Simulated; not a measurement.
# V4GaS8 (F-43m): cost and accuracy of phonon frequencies

Wanted: the same phonon run on V4GaS8 (F-43m) at several levels of theory.

Program: an electronic-structure code. Level of theory: DFT PBEsol, scalar-relativistic, plane waves, PAW; PAW set soft_1, in the first sound run; inputs show where later runs differ. Results are calculated unless marked as measured.

Most raw output is cut from this account.

## Step 1: Starting point

Symmetry: F-43m, No. 216, cubic system. Conventional cell: a = 9.661 Å, b = 9.661 Å, c = 9.661 Å, α = 90.00°, β = 90.00°, γ = 90.00°. V has 6 S at 2.30 to 2.53 Å nearest. Ga has 4 S at 2.27 Å nearest. Nearest to S lie 3 V at 2.30 Å. Nearest to S lie 1 Ga at 2.27 Å and 3 V at 2.53 Å. Farther neighbours and most contacts between anions are not listed.

Coordinates:

```cif
data_structure
_symmetry_space_group_name_H-M 'F-43m'
_symmetry_Int_Tables_number 216
_cell_length_a 9.6610
_cell_length_b 9.6610
_cell_length_c 9.6610
_cell_angle_alpha 90.000
_cell_angle_beta 90.000
_cell_angle_gamma 90.000
_cell_volume 901.71
loop_
_atom_site_label
_atom_site_type_symbol
_atom_site_symmetry_multiplicity
_atom_site_Wyckoff_symbol
_atom_site_fract_x
_atom_site_fract_y
_atom_site_fract_z
_atom_site_occupancy
V1 V 16 e 0.10600 0.39400 0.10600 1
Ga1 Ga 4 a 0.00000 0.00000 0.00000 1
S1 S 16 e 0.37070 0.12930 0.87070 1
S2 S 16 e 0.36420 0.13580 0.36420 1
```

## Step 2: Relaxation

The cell and atoms are relaxed, since residual forces and stress would shift the frequencies.

input.yaml reads:

```yaml
crystal:
  lattice:
    - [0.0, 4.8305, 4.8305]
    - [4.8305, 0.0, 4.8305]
    - [4.8305, 4.8305, 0.0]
  atoms:
    - { symbol: V, position: [0.606, 0.606, 0.606], spin: 1.11 }
    - { symbol: V, position: [0.182, 0.606, 0.606], spin: 1.11 }
    - { symbol: V, position: [0.606, 0.606, 0.182], spin: 1.11 }
    - { symbol: V, position: [0.606, 0.182, 0.606], spin: 1.11 }
    - { symbol: Ga, position: [0.0, 0.0, 0.0] }
    - { symbol: S, position: [0.3707, 0.3707, 0.3707] }
    - { symbol: S, position: [0.8879, 0.3707, 0.3707] }
    - { symbol: S, position: [0.3707, 0.3707, 0.8879] }
    - { symbol: S, position: [0.3707, 0.8879, 0.3707] }
    - { symbol: S, position: [0.8642, 0.8642, 0.8642] }
    - { symbol: S, position: [0.4074, 0.8642, 0.8642] }
    - { symbol: S, position: [0.8642, 0.8642, 0.4074] }
    - { symbol: S, position: [0.8642, 0.4074, 0.8642] }
kpoints:
  mp_grid: { grid: [6, 6, 6] }
hamiltonian:
  xc: pbesol
  pseudopotentials: { kind: paw, paw: { folder: soft_1 }, xc_functional: pbe }
scf:
  occupations: { method: gaussian, width: 0.1 }
output:
  forces: true
  stress: true
  eigenvalues: true
  populations: true
magnetization:
  spin_polarized: true
relax:
  adjacent_minimum: "off"
  f_tol: 0.005
  max_steps: 80
  cell: { stress_tol: 0.05 }
```

Launch:

```
$ dft run input.yaml --threads 16 --pin off --max-ram 61440MiB --backend cuda --events-out ev --progress --plain --runs-dir out --max-vram 78GiB
```

The job ended after 11 s (1 × NVIDIA GB200 with 16 threads of Arm Neoverse V2, shared host; peak memory 1.1 GiB).

The steps of the relaxation:

```csv
step,energy less that of the first step (eV),largest force component (eV/Å),pressure (GPa),volume (Å³)
1,0.0000,0.2104,-2.80,225.43
2,-0.0770,0.1313,-0.30,216.77
3,-0.0854,0.0148,-0.20,217.72
4,-0.1945,0.3939,-1.83,217.33
5,-0.2503,0.0424,0.27,214.12
6,-0.2515,0.0060,0.01,214.88
7,-0.2515,0.0004,0.00,214.93
8,-0.2468,0.0008,-0.01,214.93
```

The log counts 1 steps on a newly chosen plane-wave basis, not all of them marked here; energy and pressure can jump at such steps.

The run keeps the 24 symmetry operations that it works with, so distortions that break them were not tested.

```csv
"conventional cell, symmetrised",before,after,change
a (Å),9.661,9.509,-1.6 %
b (Å),9.661,9.509,-1.6 %
c (Å),9.661,9.509,-1.6 %
volume (Å³/atom),17.34,16.53,-4.7 %
```

The atoms that moved most (Å, as changes of fractional coordinates times the final cell):

```csv
atom,dx,dy,dz,length
V1,-0.020,-0.020,-0.020,0.035
V2,-0.020,0.020,0.020,0.035
V3,0.020,0.020,-0.020,0.035
V4,0.020,-0.020,0.020,0.035
S11,-0.017,0.017,0.017,0.030
S13,0.017,-0.017,0.017,0.030
S12,0.017,0.017,-0.017,0.030
S10,-0.017,-0.017,-0.017,0.030
```

Numbers from this step:

- pressure: -0.006711 GPa
- volume per atom: 16.53 Å³
- gap on the k-mesh: 0 eV

In this step the volume went from 17.34 to 16.53 Å³/atom.

## Step 3: Tight relaxation

Phonons need a cell at rest on their own settings, so the relaxation is repeated with tight tolerances on forces and stress, using the mesh and the filling of the phonon run that follows.

input.yaml reads:

```yaml
crystal:
  lattice:
    - [0.0, 4.7543127622, 4.7543127622]
    - [4.7543127622, 0.0, 4.7543127622]
    - [4.7543127622, 4.7543127622, 0.0]
  atoms:
    - { symbol: V, position: [0.603892255, 0.603892255, 0.603892255] }
    - { symbol: V, position: [0.188323235, 0.603892255, 0.603892255] }
    - { symbol: V, position: [0.603892255, 0.603892255, 0.188323235] }
    - { symbol: V, position: [0.603892255, 0.188323235, 0.603892255] }
    - { symbol: Ga, position: [0.0, 0.0, 0.0] }
    - { symbol: S, position: [0.3694809344, 0.3694809344, 0.3694809344] }
    - { symbol: S, position: [0.8915571968, 0.3694809344, 0.3694809344] }
    - { symbol: S, position: [0.3694809344, 0.3694809344, 0.8915571968] }
    - { symbol: S, position: [0.3694809344, 0.8915571968, 0.3694809344] }
    - { symbol: S, position: [0.8624057765, 0.8624057765, 0.8624057765] }
    - { symbol: S, position: [0.4127826705, 0.8624057765, 0.8624057765] }
    - { symbol: S, position: [0.8624057765, 0.8624057765, 0.4127826705] }
    - { symbol: S, position: [0.8624057765, 0.4127826705, 0.8624057765] }
kpoints:
  mp_grid: { grid: [6, 6, 6] }
hamiltonian:
  xc: pbesol
  pseudopotentials: { kind: paw, paw: { folder: soft_1 }, xc_functional: pbe }
scf:
  occupations: { method: methfessel_paxton, width: 0.2 }
output:
  forces: true
  stress: true
  eigenvalues: true
relax:
  adjacent_minimum: "off"
  f_tol: 0.001
  max_steps: 60
  cell: { stress_tol: 0.01 }
```

Run time: 2.6 s. Hardware: 1 × NVIDIA GB200 with 16 threads; peak memory 1.1 GiB.

Little changed from the start: no atom moved by 0.005 Å and no cell edge by 0.1 %.

This step gave:

| Item | Value |
| --- | --- |
| pressure | 0.001641 GPa |

The largest force component left is 0.18 meV/Å and the pressure is 0.002 GPa, within the tolerances set. The cell now holds 16.53 Å³/atom.

## Step 4: Phonons at this level, level PBEsol, PAW; PAW set soft 1

Phonons at the base level, against which the other rungs are read.

input.yaml reads:

```yaml
crystal:
  lattice:
    - [0.0, 4.7537408654, 4.7537408654]
    - [4.7537408654, 0.0, 4.7537408654]
    - [4.7537408654, 4.7537408654, 0.0]
  atoms:
    - { symbol: V, position: [0.6039072338, 0.6039072338, 0.6039072338] }
    - { symbol: V, position: [0.1882782986, 0.6039072338, 0.6039072338] }
    - { symbol: V, position: [0.6039072338, 0.6039072338, 0.1882782986] }
    - { symbol: V, position: [0.6039072338, 0.1882782986, 0.6039072338] }
    - { symbol: Ga, position: [0.0, 0.0, 0.0] }
    - { symbol: S, position: [0.3694842378, 0.3694842378, 0.3694842378] }
    - { symbol: S, position: [0.8915472866, 0.3694842378, 0.3694842378] }
    - { symbol: S, position: [0.3694842378, 0.3694842378, 0.8915472866] }
    - { symbol: S, position: [0.3694842378, 0.8915472866, 0.3694842378] }
    - { symbol: S, position: [0.862428067, 0.862428067, 0.862428067] }
    - { symbol: S, position: [0.4127157989, 0.862428067, 0.862428067] }
    - { symbol: S, position: [0.862428067, 0.862428067, 0.4127157989] }
    - { symbol: S, position: [0.862428067, 0.4127157989, 0.862428067] }
kpoints:
  mp_grid: { grid: [6, 6, 6] }
hamiltonian:
  xc: pbesol
  pseudopotentials: { kind: paw, paw: { folder: soft_1 }, xc_functional: pbe }
scf:
  occupations: { method: methfessel_paxton, width: 0.2 }
output:
  eigenvalues: true
phonons:
  method: dfpt
```

Run time: 5.5 s. Hardware: 1 × NVIDIA GB200 with 16 threads; peak memory 2.2 GiB.

Numbers from this step:

```
sum-rule residual before enforcement                    : 1.92e-4 eV/Å²
point group                                             : -43m
highest optical mode at the zone centre (no LO-TO term) : 454.1 cm⁻¹
lowest optical zone-centre mode                         : 110.6 cm⁻¹
```

Patterns of degenerate modes are one choice out of their space. Modes at Γ, with each element's share of the kinetic energy; the lowest 24 and highest 6 of 39:

```csv
mode,frequency (cm⁻¹),symmetry,V %,Ga %,S %
1,0.0,acoustic,38,13,48
2,0.0,acoustic,38,13,48
3,0.0,acoustic,38,13,48
4,110.6,T2,37,30,32
5,110.6,T2,37,30,32
6,110.6,T2,37,30,32
7,150.1,T1,44,0,56
8,150.1,T1,44,0,56
9,150.1,T1,44,0,56
10,173.3,T2,35,30,35
11,173.3,T2,35,30,35
12,173.3,T2,35,30,35
13,196.6,E,62,0,38
14,196.6,E,62,0,38
15,234.5,T1,0,0,100
16,234.5,T1,0,0,100
17,234.5,T1,0,0,100
18,259.6,E,3,0,97
19,259.6,E,3,0,97
20,296.4,T2,11,6,83
21,296.4,T2,11,6,83
22,296.4,T2,11,6,83
23,326.6,A1,72,0,28
24,341.4,T2,42,0,58
34,363.5,T2,0,20,80
35,392.8,A1,5,0,95
36,432.3,A1,23,0,77
37,454.1,T2,37,0,63
38,454.1,T2,37,0,63
39,454.1,T2,37,0,63
```

Displacements in mode 4 (110.6 cm⁻¹), the largest set to 1:
```
V1  -0.01 -0.31  0.26
V2  -0.01 -0.26  0.30
V3   0.87  0.58 -0.58
V4  -0.89  0.63 -0.63
Ga5  0.05 -1.00  1.00
S6  -0.01  0.60 -0.56
S7  -0.01  0.56 -0.60
S8  -0.70 -0.09  0.09
S9   0.67 -0.13  0.12
S10  0.00  0.45 -0.41
S11  0.00  0.41 -0.45
S12 -0.76 -0.31  0.31
S13  0.75 -0.35  0.35
```

Displacements in mode 35 (392.8 cm⁻¹), the largest set to 1:
```
V1  -0.18 -0.18 -0.18
V2  -0.18  0.18  0.18
V3   0.18  0.18 -0.18
V4   0.18 -0.18  0.18
Ga5  0.00  0.00  0.00
S6  -0.03 -0.03 -0.03
S7  -0.03  0.03  0.03
S8   0.03  0.03 -0.03
S9   0.03 -0.03  0.03
S10  1.00  1.00  1.00
S11  1.00 -1.00 -1.00
S12 -1.00 -1.00  1.00
S13 -1.00  1.00 -1.00
```

Acoustic zeros apart, the lowest mode solved is real, 111 cm⁻¹.

## Step 5: Relaxation at the next level

LDA is the simplest rung. It overbinds, so a smaller cell is to be expected. The cell is relaxed at this level first, starting from the base cell; the level goes from PBEsol, PAW; PAW set soft_1 to LDA, PAW; PAW set soft_1.

This step: DFT LDA, scalar-relativistic, plane waves, PAW; PAW set soft_1.

input.yaml: that of step 4 with these lines changed.

```diff
@@ -22,3 +22,3 @@
 hamiltonian:
-  xc: pbesol
+  xc: lda
   pseudopotentials: { kind: paw, paw: { folder: soft_1 }, xc_functional: pbe }
@@ -27,4 +27,9 @@
 output:
+  forces: true
+  stress: true
   eigenvalues: true
-phonons:
-  method: dfpt
+relax:
+  adjacent_minimum: "off"
+  f_tol: 0.001
+  max_steps: 60
+  cell: { stress_tol: 0.01 }
```

Wall time 2.8 s (1 × NVIDIA GB200 with 16 threads); peak memory 1.1 GiB; 17 s of CPU time.

Relaxation path:

```csv
step,energy less that of the first step (eV),largest force component (eV/Å),pressure (GPa),volume (Å³)
1,0.0000,0.1461,-3.16,214.85
2,-0.0527,0.0984,-0.21,208.59
3,-0.0584,0.0104,-0.05,208.95
4,-0.0585,0.0008,0.00,208.92
5,-0.0556,0.0009,-0.01,208.92
```

The log counts 1 steps on a newly chosen plane-wave basis, not all of them marked here; energy and pressure can jump at such steps.

The run keeps the 24 symmetry operations that it works with, so distortions that break them were not tested.

```csv
"conventional cell, symmetrised",before,after,change
a (Å),9.507,9.419,-0.9 %
b (Å),9.507,9.419,-0.9 %
c (Å),9.507,9.419,-0.9 %
volume (Å³/atom),16.53,16.07,-2.8 %
```

The relaxed structure:

```cif
data_structure
_symmetry_space_group_name_H-M 'P 1'
_symmetry_Int_Tables_number 1
_cell_length_a 6.6604
_cell_length_b 6.6604
_cell_length_c 6.6604
_cell_angle_alpha 60.000
_cell_angle_beta 60.000
_cell_angle_gamma 60.000
_cell_volume 208.92
loop_
_atom_site_label
_atom_site_type_symbol
_atom_site_fract_x
_atom_site_fract_y
_atom_site_fract_z
_atom_site_occupancy
V1 V 0.60403 0.60403 0.60403 1
V2 V 0.18791 0.60403 0.60403 1
V3 V 0.60403 0.60403 0.18791 1
V4 V 0.60403 0.18791 0.60403 1
Ga5 Ga 0.00000 0.00000 0.00000 1
S6 S 0.36898 0.36898 0.36898 1
S7 S 0.89307 0.36898 0.36898 1
S8 S 0.36898 0.36898 0.89307 1
S9 S 0.36898 0.89307 0.36898 1
S10 S 0.86241 0.86241 0.86241 1
S11 S 0.41276 0.86241 0.86241 1
S12 S 0.86241 0.86241 0.41276 1
S13 S 0.86241 0.41276 0.86241 1
```

This step gave:

- pressure: -0.007821 GPa
- volume per atom: 16.07 Å³

The volume is 16.07 Å³/atom, -2.8 % against the base level.

## Step 6: Phonons at this level, level LDA, PAW; PAW set soft 1

Phonons at this level's own cell.

input.yaml reads:

```yaml
crystal:
  lattice:
    - [0.0, 4.7096207829, 4.7096207829]
    - [4.7096207829, 0.0, 4.7096207829]
    - [4.7096207829, 4.7096207829, 0.0]
  atoms:
    - { symbol: V, position: [0.6040287284, 0.6040287284, 0.6040287284] }
    - { symbol: V, position: [0.1879138149, 0.6040287284, 0.6040287284] }
    - { symbol: V, position: [0.6040287284, 0.6040287284, 0.1879138149] }
    - { symbol: V, position: [0.6040287284, 0.1879138149, 0.6040287284] }
    - { symbol: Ga, position: [0.0, 0.0, 0.0] }
    - { symbol: S, position: [0.3689761371, 0.3689761371, 0.3689761371] }
    - { symbol: S, position: [0.8930715887, 0.3689761371, 0.3689761371] }
    - { symbol: S, position: [0.3689761371, 0.3689761371, 0.8930715887] }
    - { symbol: S, position: [0.3689761371, 0.8930715887, 0.3689761371] }
    - { symbol: S, position: [0.8624128603, 0.8624128603, 0.8624128603] }
    - { symbol: S, position: [0.4127614192, 0.8624128603, 0.8624128603] }
    - { symbol: S, position: [0.8624128603, 0.8624128603, 0.4127614192] }
    - { symbol: S, position: [0.8624128603, 0.4127614192, 0.8624128603] }
kpoints:
  mp_grid: { grid: [6, 6, 6] }
hamiltonian:
  xc: lda
  pseudopotentials: { kind: paw, paw: { folder: soft_1 }, xc_functional: pbe }
scf:
  occupations: { method: methfessel_paxton, width: 0.2 }
output:
  eigenvalues: true
phonons:
  method: dfpt
```

Run time: 5.9 s. Hardware: 1 × NVIDIA GB200 with 16 threads; peak memory 2.1 GiB.

This step gave:

```
sum-rule residual before enforcement                    : 1.11e-4 eV/Å²
highest optical mode at the zone centre (no LO-TO term) : 461.1 cm⁻¹
lowest optical zone-centre mode                         : 117.0 cm⁻¹
```

Patterns of degenerate modes are one choice out of their space. The modes at Γ (shares of kinetic energy by element, %); the lowest 24 and highest 6 of 39:

```csv
mode,frequency (cm⁻¹),symmetry,V %,Ga %,S %
1,0.0,acoustic,38,13,48
2,0.0,acoustic,38,13,48
3,0.0,acoustic,38,13,48
4,117.0,T2,35,33,33
5,117.0,T2,35,33,33
6,117.0,T2,35,33,33
7,153.8,T1,44,0,56
8,153.8,T1,44,0,56
9,153.8,T1,44,0,56
10,179.8,T2,37,28,35
11,179.8,T2,37,28,35
12,179.8,T2,37,28,35
13,203.7,E,60,0,40
14,203.7,E,60,0,40
15,241.3,T1,0,0,100
16,241.3,T1,0,0,100
17,241.3,T1,0,0,100
18,266.7,E,3,0,97
19,266.7,E,3,0,97
20,305.4,T2,10,6,85
21,305.4,T2,10,6,85
22,305.4,T2,10,6,85
23,333.8,A1,71,0,29
24,347.7,T2,44,0,56
34,374.3,T2,0,20,79
35,404.6,A1,5,0,95
36,440.8,A1,24,0,76
37,461.1,T2,37,0,63
38,461.1,T2,37,0,63
39,461.1,T2,37,0,63
```

Displacements in mode 4 (117.0 cm⁻¹), the largest set to 1:
```
V1   0.02  0.42 -0.02
V2   0.19 -0.11 -0.54
V3  -0.62 -0.22  0.28
V4   0.83 -0.75  0.80
Ga5 -0.64  1.00 -0.78
S6   0.22 -0.69  0.30
S7   0.09 -0.29  0.70
S8   0.71 -0.20  0.08
S9  -0.41  0.21 -0.33
S10  0.11 -0.58  0.17
S11 -0.06 -0.09  0.65
S12  0.70  0.01 -0.10
S13 -0.64  0.49 -0.59
```

Displacements in mode 30 (359.2 cm⁻¹), the largest set to 1:
```
V1  -0.64  0.33  0.30
V2  -0.64 -0.33 -0.30
V3   0.64 -0.33  0.30
V4   0.64  0.33 -0.30
Ga5  0.00  0.00  0.00
S6   1.00 -0.53 -0.47
S7   1.00  0.53  0.47
S8  -1.00  0.53 -0.47
S9  -1.00 -0.53  0.47
S10  0.27 -0.14 -0.13
S11  0.27  0.14  0.13
S12 -0.27  0.14 -0.13
S13 -0.27 -0.14  0.13
```

The highest optical mode at the zone centre (no LO-TO term) is 461.1 cm⁻¹, +7.0 cm⁻¹ against the base run, at a volume -2.8 % from the base. Acoustic zeros apart, the lowest mode solved is real, 117 cm⁻¹.

## Step 7: Summary of results

- highest optical mode at the zone centre (no LO-TO term), PBEsol, PAW; PAW set soft_1: 454 cm⁻¹
- highest optical mode at the zone centre (no LO-TO term), LDA, PAW; PAW set soft_1: 461 cm⁻¹

**Reading.** Across the rungs the highest optical mode at the zone centre (no LO-TO term) spans 454 cm⁻¹ (PBEsol, PAW; PAW set soft_1) to 461 cm⁻¹ (LDA, PAW; PAW set soft_1), a spread of 1.5 % of the base value, while the cell spans 16.07 (LDA, PAW; PAW set soft_1) to 16.53 Å³/atom (PBEsol, PAW; PAW set soft_1). The lowest optical mode at Γ spans 111 cm⁻¹ (PBEsol, PAW; PAW set soft_1) to 117 cm⁻¹ (LDA, PAW; PAW set soft_1). Some magnetic starts kept moments in single points, but the one carried on lost them, and the others were not relaxed, so the runs shown are non-magnetic; if the real compound is magnetic, its cell and modes can differ much. With no gap, or one that is small against the smearing, the frequencies hang on the k mesh and the smearing, most of all near Kohn anomalies. The phonon runs are without spin polarisation, although the cell has an odd electron count. The PAW files were made for PBE and serve the other functionals too. These are harmonic frequencies at zero temperature: anharmonic shifts, linewidths and thermal expansion are left out.

[Logs are printed without paths, hosts, clocks, repeated set-up lines and the standing remarks that a program may print on its own settings, such as how far it seeks lower states.]

[Hosts, paths, dates, database ids (printed as entryN), source tags and the programs' standing remarks are cut or masked in the printed files.]
